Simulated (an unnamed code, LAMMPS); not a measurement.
## Aqueous Zn2+ and SO4 2-, 3.4 mol of salt per kg of water at 330 K (165 atoms): a reference run and its variants

Density of this cell: 1.55 g/cm³. The cell holds 165 atoms: 61 O, 3 S, 98 H and 3 Zn. Cell: a = 11.346 Å, b = 11.346 Å, c = 11.346 Å, α = 90.0°, β = 90.0°, γ = 90.0°. 49 H2O, 3 Zn2+, 3 SO4 2- placed at random, at 1.55 g/cm³; overlaps pushed apart, then 10 ps at 420 K with divalent ions of Li, Roberts, Chakravorty and Merz (J. Chem. Theory Comput. 9, 2733 (2013)); MMFF94 bonds, angles, torsions, charges and radii (Halgren, J. Comput. Chem. 17, 490 (1996)) in harmonic and 12-6 forms; SPC/E water (Berendsen, Grigera and Straatsma, J. Phys. Chem. 91, 6269 (1987)). Snapshot after 20 ps at 330 K and fixed volume.

Geometry: as in the input.

Reference run: Kohn-Sham DFT, PBE+D4, PAW (set soft_2), plane waves (unnamed code), cutoff 420 eV, Γ point, gaussian smearing of 0.025 eV.

- r.m.s. force component: 0.9566 eV/Å
- pressure: 4.217 GPa
- gap (highest filled to lowest empty level): 3.842 eV
- SCF cycles: 9
- time: 33 s on 4 threads of Arm Neoverse V2, shared host

**Question.** The same geometry is run again with each of these changes. How far do the results move, and how long does each run take?
- support functions low
- k-mesh 2×2×2
- accuracy high
- spin polarised
- cutoff 300 eV
- basis.ecutrho_ratio = 9

Each row is set against the plane-wave reference (Kohn-Sham DFT, PBE+D4, PAW (set soft_2), plane waves; r.m.s. force component 0.957 eV/Å). Energies are set beside the reference only for runs with its functional, potentials and electron count. The program adds a Pulay correction for the finite basis to its stress, so pressure follows the cutoff otherwise than in a code without one. Times are for 4 threads of Arm Neoverse V2, shared host. The reference's time includes ELF and grids, which some other runs skip.

```
                    run  Δ force, r.m.s. (meV/Å)  share of r.m.s. force (%)  Δ energy (meV/atom)  Δ pressure (GPa)  Δ gap (eV)  cycles     time  host memory (GiB)
              reference                        -                          -                    -                 -           -       9     33 s                2.0
  support functions low                     12.0                       1.26                -6.25           -0.0907     -0.0017      16  3.8 min                3.8
           k-mesh 2×2×2                     1.47                      0.154               -0.286           -0.0021     -4.0e-4       9  4.2 min                6.1
          accuracy high                    0.012                     0.0013                    0                 0           0      12     36 s                2.2
       spin polarised §                    0.012                     0.0013                    0           -1.0e-4      1.0e-4      13     39 s                2.3
          cutoff 300 eV                     60.8                       6.36                  203            -0.167      0.0182      10     23 s                1.4
basis.ecutrho_ratio = 9                    0.004                     4.0e-4              -0.0019                 0           0       9     35 s                3.1
```

§ No starting moments were typed, so this run doesn't test for magnetism.

Among numerical settings the force difference runs from 0.004 meV/Å (basis.ecutrho_ratio = 9) to 61 meV/Å (cutoff 300 eV). At 165 atoms the run with support functions low takes roughly 6.9 times the time of plane waves (whose run also made extra analyses, so the like-for-like ratio is larger), in 16 SCF cycles against 9. Differences between support functions and plane waves include what basis error the plane-wave run still has. 

[Logs are printed without paths, hosts, clocks, repeated set-up lines and the standing remarks that a program may print on its own settings, such as how far it seeks lower states.]

[Hosts, paths, dates, database ids (printed as entryN), source tags and the programs' standing remarks are cut or masked in the printed files.]

[The MMFF94 radii named for the starting cell were scaled by 0.96; in molecules described by MMFF94, hydrogen bound to N, O or S took a small fixed 12-6 site in their place.]
